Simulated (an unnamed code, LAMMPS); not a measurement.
**A frame of glassy nearly rigid 56P2O5-19MgO-19BaO-6Cr2O3 (mol %) from 1800 K, run at 300 K (80 atoms): a short ab initio trajectory**

How do the atoms of a frame of glassy nearly rigid 56P2O5-19MgO-19BaO-6Cr2O3 (mol %) from 1800 K, run at 300 K (80 atoms) move, and what local order do they keep?

Method: Kohn-Sham DFT, PBE, PAW (set soft_2), plane waves, in the unnamed code.

Report form: the programs' logs are mostly left out.

### Step 1. The starting structure

The cell holds 80 atoms: 18 P, 3 Mg, 3 Ba, 2 Cr and 54 O. Cell: a = 10.568 Å, b = 10.568 Å, c = 10.568 Å, α = 90.0°, β = 90.0°, γ = 90.0°. 80 atoms (18 P, 3 Mg, 3 Ba, 2 Cr, 54 O) placed at random at 2.94 g/cm³, melted at 4000 K for 10 ps at fixed volume with the Morse and Coulomb pair potential with partial charges (Pedone, Malavasi, Menziani, Cormack and Segre, J. Phys. Chem. B 110, 11780 (2006)). Snapshot at the end of a hold of 10 ps at 1800 K and zero pressure.

Before any run, some limits are plain. The network of bonds at the start is that of the classical potential that made the cell. The cell was made at 1800 K but the dynamics is set to 300 K: the trajectory isn't one at 1800 K. Without a Hubbard term or exact exchange, open shells on Cr are likely too delocalised. The Brillouin zone is sampled at Γ only, in a cell whose shortest periodic width is 11 Å. The levels lack spin–orbit coupling, which is large for the heavy elements here.

### Step 2. The classical run that made the cell

A classical potential supplies the starting structure, since it reaches far longer times than DFT.

This step: classical MD, Morse and Coulomb pair potential with partial charges (Pedone, Malavasi, Menziani, Cormack and Segre, J. Phys. Chem. B 110, 11780 (2006)) (LAMMPS 22 Jul 2025 - Update 4).

in.lmp

```
# melt-quench of P18Mg3Ba3Cr2O54
units metal
atom_style charge
boundary p p p
region box block 0 10.4338 0 10.4338 0 10.4338
create_box 5 box
mass 1 30.9738   # P
mass 2 24.3050   # Mg
mass 3 137.3270   # Ba
mass 4 51.9961   # Cr
mass 5 15.9990   # O
create_atoms 1 random 18 583056 NULL overlap 1.5 maxtry 2000
create_atoms 2 random 3 583063 NULL overlap 1.5 maxtry 2000
create_atoms 3 random 3 583070 NULL overlap 1.5 maxtry 2000
create_atoms 4 random 2 583077 NULL overlap 1.5 maxtry 2000
create_atoms 5 random 54 583084 NULL overlap 1.5 maxtry 2000
pair_style hybrid/overlay pedone 5.5 coul/long 8.0
pair_coeff * * coul/long
pair_coeff 1 5 pedone 0.831326 2.585833 1.800790 1   # P-O
pair_coeff 2 5 pedone 0.038908 2.281000 2.586153 5   # Mg-O
pair_coeff 3 5 pedone 0.065011 1.547596 3.393410 5   # Ba-O
pair_coeff 4 5 pedone 0.399561 1.785079 2.340810 1   # Cr-O
pair_coeff 5 5 pedone 0.042395 1.379316 3.618701 22   # O-O
set type 1 charge 3
set type 2 charge 1.2
set type 3 charge 1.2
set type 4 charge 1.8
set type 5 charge -1.2
kspace_style pppm 1.0e-4
neigh_modify delay 0 every 1 check yes
thermo_style custom step time temp pe press density
thermo_modify norm yes
timestep 0.002
thermo 100
# [... 22 lines left out ...]
compute msd all msd com yes
thermo 1250
fix md all npt temp 1800 1800 0.2 iso 0 0 2
run 5000 post no
print "== T1800: mean square displacement over the hold $(c_msd[4]:%.2f) A^2"
unfix md
uncompute msd
write_dump all custom T1800.dump id type xs ys zs modify sort id
```

On the command line:

```bash
lmp -in in.lmp -log none -nocite
```

### Step 3. Single point at the start

A single point comes first, to see the forces before anything moves.

input.yaml

```yaml
crystal:
  lattice:
    - [10.56752, 0.0, 0.0]
    - [0.0, 10.56752, 0.0]
    - [0.0, 0.0, 10.56752]
  atoms:
    - { symbol: P, position: [0.26023, 0.19572, 0.69817] }
    - { symbol: P, position: [0.86695, 0.83309, 0.45907] }
    - { symbol: P, position: [0.70477, 0.31244, 0.2985] }
    - { symbol: P, position: [0.07957, 0.41155, 0.63292] }
    - { symbol: P, position: [0.32062, 0.21475, 0.98282] }
    - { symbol: P, position: [0.63504, 0.69899, 0.87586] }
    - { symbol: P, position: [0.66154, 0.63557, 0.57271] }
    - { symbol: P, position: [0.67669, 0.11396, 0.75431] }
[... 68 atom lines left out ...]
    - { symbol: O, position: [0.42924, 0.3146, 3.0e-05] }
    - { symbol: O, position: [0.38737, 0.19037, 0.64067] }
    - { symbol: O, position: [0.30774, 0.54778, 0.54237] }
    - { symbol: O, position: [0.09828, 0.43518, 0.158] }
magnetization:
  spin_polarized: true
kpoints:
  mp_grid: { grid: [1, 1, 1] }
hamiltonian:
  xc: pbe
scf:
  occupations: { method: gaussian, width: 0.05 }
  lower_state_search: "off"
output:
  forces: true
  stress: true
```

On the command line:

```bash
dft run input.yaml --threads 8 --pin off --max-ram 15872MiB --backend cpu --events-out ev --progress --plain --runs-dir out
```

Run time: 55 s. Hardware: 8 threads of Arm Neoverse N1, shared host; peak memory 2.4 GiB; 7 min of CPU time.

The run gave:

* free energy: -74639.2844 eV
* free energy per atom: -932.9911 eV/atom
* SCF cycles: 38
* pressure: 0.4277 GPa
* r.m.s. force component: 2.088 eV/Å
* longest force: 8.639 eV/Å
* Fermi energy: 4.134 eV
* absolute moment: 7.325 μB

The r.m.s. force component of 2.1 eV/Å and the pressure of 0.43 GPa set the starting point.

Length of the force by element:

```
element  coordination  atoms  mean length of the force (eV/Å)  spread  least  most
     Ba           all      3                             1.64   0.604  0.824  2.26
     Cr           all      2                             1.68   0.388   1.29  2.07
     Mg           all      3                             1.76    1.09  0.695  3.25
      O           all     54                             2.62    1.55  0.401  8.64
      P           all     18                             5.08    1.73   1.79  7.64
```

### Step 4. Dynamics started at 300 K

A Langevin thermostat couples each atom to a heat bath, at the price of damped dynamics. The time step is 1.0 fs.

input.yaml: that of step 3 with these lines changed.

```diff
@@ -19 +19,8 @@
   stress: true
+md:
+  timestep: 1.0
+  n_steps: 130
+  ensemble: nvt_langevin
+  temperature: 300
+  initial_velocities: maxwell_boltzmann
+  seed: 6161
```

It took 48 min on 8 threads; peak memory 2.5 GiB; 6.1 h of CPU time.

The program notes that the SCF threshold is loose for the stress and it switched symmetry off.

The trajectory, sampled:

```
time (fs)  T (K)  potential (meV/atom)
      0.0    296                   0.0
      9.0    864                 -78.7
     17.0    943                -103.6
     26.0    976                -120.5
     35.0    838                -117.0
     43.0    931                -141.8
     52.0    898                -159.0
     61.0    853                -171.3
     69.0    785                -172.3
     78.0    698                -173.4
     87.0    710                -181.4
     95.0    738                -191.6
    104.0    730                -205.0
    113.0    592                -197.1
    121.0    576                -205.4
    130.0    646                -215.1
```

Mean square displacement from the first frame to the last: P 0.18 Å², Mg 0.63 Å², Ba 0.19 Å², Cr 0.13 Å², O 0.30 Å².

Table of mean square displacement by time lag:

```
time lag (fs)  Ba (Å²)  Cr (Å²)  Mg (Å²)   O (Å²)   P (Å²)
          1.0   1.8e-5   2.6e-5   1.3e-4   1.1e-4   6.8e-5
          3.0   1.6e-4   2.4e-4  0.00121  0.00101   6.1e-4
          6.0   6.6e-4   9.5e-4  0.00488  0.00394  0.00236
         11.0  0.00224  0.00317   0.0165   0.0123  0.00722
         14.0  0.00366  0.00508   0.0268   0.0188   0.0108
         17.0  0.00544  0.00739   0.0394   0.0259   0.0145
         19.0  0.00683  0.00913   0.0489   0.0308   0.0170
         22.0  0.00922   0.0120   0.0650   0.0385   0.0207
         27.0   0.0140   0.0173   0.0959   0.0516   0.0267
         30.0   0.0174   0.0207    0.116   0.0597   0.0303
         33.0   0.0211   0.0241    0.138   0.0677   0.0338
         35.0   0.0238   0.0265    0.153   0.0731   0.0361
         38.0   0.0281   0.0300    0.177   0.0811   0.0395
         43.0   0.0360   0.0360    0.216   0.0939   0.0446
         46.0   0.0412   0.0395    0.240    0.101   0.0474
         49.0   0.0466   0.0430    0.263    0.108   0.0502
         51.0   0.0504   0.0454    0.277    0.112   0.0521
         54.0   0.0564   0.0489    0.298    0.119   0.0552
         59.0   0.0667   0.0548    0.330    0.129   0.0612
         62.0   0.0732   0.0583    0.347    0.135   0.0654
         65.0   0.0799   0.0616    0.363    0.142   0.0701
```

Over the second half of 130 fs the temperature averages 687 K, falling from about 762 to 591 K (means over the first and last quarter of that half). From first frame to last Mg has the largest mean square displacement, 0.63 Å² at the end; the farthest move is 1.24 Å. The mean temperature of 687 K lies well off the 300 K of the input, so the thermostat hasn't yet brought the run to equilibrium. The count of bonds goes from 116 in the first frame to 116 in the last, by one set of cutoffs: 5 pairs passed out of them and 5 came within. The run spans 0.13 ps, too short for its means to be equilibrium values.

### Step 5. Local order late in the run

The g(r) is a mean over the second half; what follows it is taken at the last frame.

Bonds before and after, by the cutoffs listed below:

```
pair  bonds before  bonds after  mean before (Å)  mean after (Å)  spread before (Å)  spread after (Å)
 O-P            73           72            1.565           1.570              0.094             0.076
O-Ba            21           21            3.009           2.943              0.227             0.250
O-Mg            11           12            2.082           2.035              0.183             0.112
O-Cr            11           11            2.153           2.033              0.247             0.119
```

Density 2.83 g/cm³, 14.75 Å³ an atom.

Mean of 15 frames. Pair distribution functions g(r), in bins of 0.2 Å:

```
r (Å)  total   O-O    O-P  O-Ba  O-Mg  O-Cr   P-P
 1.40   0.89  0.00   2.92  0.00  0.00  0.00  0.00
 1.60   3.15  0.00  10.38  0.00  0.00  0.00  0.00
 1.80   0.37  0.00   0.82  0.00  1.13  1.95  0.00
 2.00   0.44  0.00   0.04  0.00  5.03  5.12  0.00
 2.20   0.28  0.07   0.03  0.00  2.26  3.89  0.00
 2.40   0.84  1.76   0.02  0.37  0.00  0.42  0.00
 2.60   1.71  3.58   0.01  1.46  0.14  0.00  0.00
 2.80   0.62  0.97   0.08  1.72  0.24  0.00  0.76
 3.00   0.78  0.87   0.28  1.78  0.31  0.25  2.92
 3.20   0.81  0.78   0.44  1.42  0.81  0.25  1.69
 3.40   0.86  0.77   0.97  0.60  1.02  0.37  0.26
 3.60   1.04  0.88   1.29  1.29  1.27  0.71  0.07
 3.80   1.06  0.72   1.65  0.43  1.13  1.49  0.42
 4.00   1.06  0.73   1.59  1.06  1.24  1.04  0.44
 4.20   1.02  0.78   1.35  0.90  0.98  1.56  0.66
 4.40   1.14  0.93   1.11  1.26  1.83  2.16  1.37
 4.60   1.09  1.17   0.96  1.27  1.01  1.56  1.39
 4.80   1.14  1.36   0.80  0.98  1.00  1.06  1.45
 5.00   0.95  1.18   0.69  0.98  0.85  0.21  1.54
 5.20   0.97  1.14   0.80  1.17  0.88  0.68  1.15
```

Bonds by pair of elements; cutoffs follow the first minimum of g(r), held within bounds set by covalent radii, and pairs that aren't listed don't count as bonded:

```
pair A-B  cutoff (Å)  bonds  mean length (Å)  spread (Å)  shortest (Å)  B about A  A about B
     O-P        2.11     72             1.57       0.076          1.44       1.33          4
    O-Ba        3.43     21             2.94        0.25          2.49      0.389          7
    O-Mg        2.48     12             2.04       0.112          1.89      0.222          4
    O-Cr        2.73     11             2.03       0.119          1.83      0.204        5.5
```

How many atoms have how many bonded neighbours:

```
element  mean  1   2   3   4  5  6  7  8
     Ba     7  0   0   0   0  0  1  1  1
     Cr   5.5  0   0   0   0  1  1  0  0
     Mg     4  0   0   0   3  0  0  0  0
      O  2.15  4  38  12   0  0  0  0  0
      P     4  0   0   0  18  0  0  0  0
```

Bond angles, per cent of each kind in bins of 5°:

```
angle (°)  O-P-O  O-Ba-O  O-Cr-O  Ba-O-P  P-O-P
    40–45    0.0     1.6     0.0     0.0    0.0
    45–50    0.0     6.2     0.0     0.0    0.0
    50–55    0.0     4.7     0.0     0.0    0.0
    55–60    0.0     3.1     0.0     0.0    0.0
    60–65    0.0     3.1     0.0     0.0    0.0
    65–70    0.0     7.8     0.0     4.5    0.0
    70–75    0.0     4.7     0.0     0.0    0.0
    75–80    0.0    12.5     4.0     0.0    0.0
    80–85    0.0     4.7    20.0     4.5    0.0
    85–90    0.9     0.0    20.0     0.0    0.0
    90–95    4.6     4.7     8.0     4.5    0.0
   95–100    8.3     3.1     8.0    18.2    0.0
  100–105   16.7     6.2    12.0     9.1    0.0
  105–110   29.6     4.7     4.0     4.5    0.0
  110–115   17.6     6.2     0.0     4.5    0.0
  115–120    9.3     1.6     0.0     0.0    0.0
  120–125    9.3     1.6     4.0     4.5   16.7
  125–130    3.7     4.7     0.0    22.7    0.0
  130–135    0.0     3.1     0.0    13.6   16.7
  135–140    0.0     1.6     0.0     0.0   16.7
  140–145    0.0     3.1     0.0     0.0   22.2
  145–150    0.0     3.1     8.0     0.0    5.6
  150–155    0.0     4.7     0.0     4.5   11.1
  155–160    0.0     1.6     0.0     4.5    0.0
  160–165    0.0     0.0     0.0     0.0    5.6
  165–170    0.0     0.0     8.0     0.0    5.6
  170–175    0.0     0.0     4.0     0.0    0.0
  175–180    0.0     1.6     0.0     0.0    0.0
```

Bond angles (no mean is given where the spread exceeds 20°):

```
 angle  count  mean (°)  spread (°)
 O-P-O    108       109         8.4
O-Ba-O     64         -           -
O-Cr-O     25         -           -
Ba-O-P     22         -           -
 P-O-P     18       141        12.4
```

Oxygen atoms by the number of network formers (Si, P, Ge, B, Al, As, Ga) bound to them:

```
network formers bound to O  O atoms  per cent
                         0        0         0
                         1       36      66.7
                         2       18      33.3
```

Network units: each former by its oxygen neighbours and how many of them bridge to another former:

```
former  O neighbours  bridging O  atoms
     P             4           1      5
     P             4           2      9
     P             4           3      3
     P             4           4      1
```

Bond length by coordination (bonds to H left out):

```
element  coordination  atoms  mean bond length (Å)
     Ba             6      1                  2.85
     Ba             7      1                  2.96
     Ba             8      1                  2.99
     Cr             5      1                  2.06
     Cr             6      1                  2.01
      O             1      4                  1.46
      O             2     38                  1.80
      O             3     12                  2.19
```

Rings of the network by King's shortest-path rule, up to 12 atoms, one path for each pair of neighbours; H, halogens, alkali and alkaline-earth atoms are left out, and the last column divides by all other atoms, bonded or not:

```
ring size (atoms)  rings  per network atom
                8      1             0.014
               10      2             0.027
               12      2             0.027
```

By these cutoffs 50 % of Cr atoms have 5 and as many 6, all Mg atoms have 4 and 70 % of O atoms have 2 bonded neighbours. The O-P-O angle averages 109° with a spread of 8°. Counting bonds to P alone, not to Cr, 33 % of the oxygens join two of these atoms and 67 % one. The commonest P unit has 4 oxygens, 2 of them shared with other formers (9 of 18 atoms). Rings of 10 and 12 atoms are the most common (40 % each of those counted); sizes run from 8 to 12, where the search stops.

[end of part 1 of 2]

[Logs are printed without paths, hosts, clocks, repeated set-up lines and the standing remarks that a program may print on its own settings, such as how far it seeks lower states.]

[Hosts, paths, dates, database ids (printed as entryN), source tags and the programs' standing remarks are cut or masked in the printed files.]
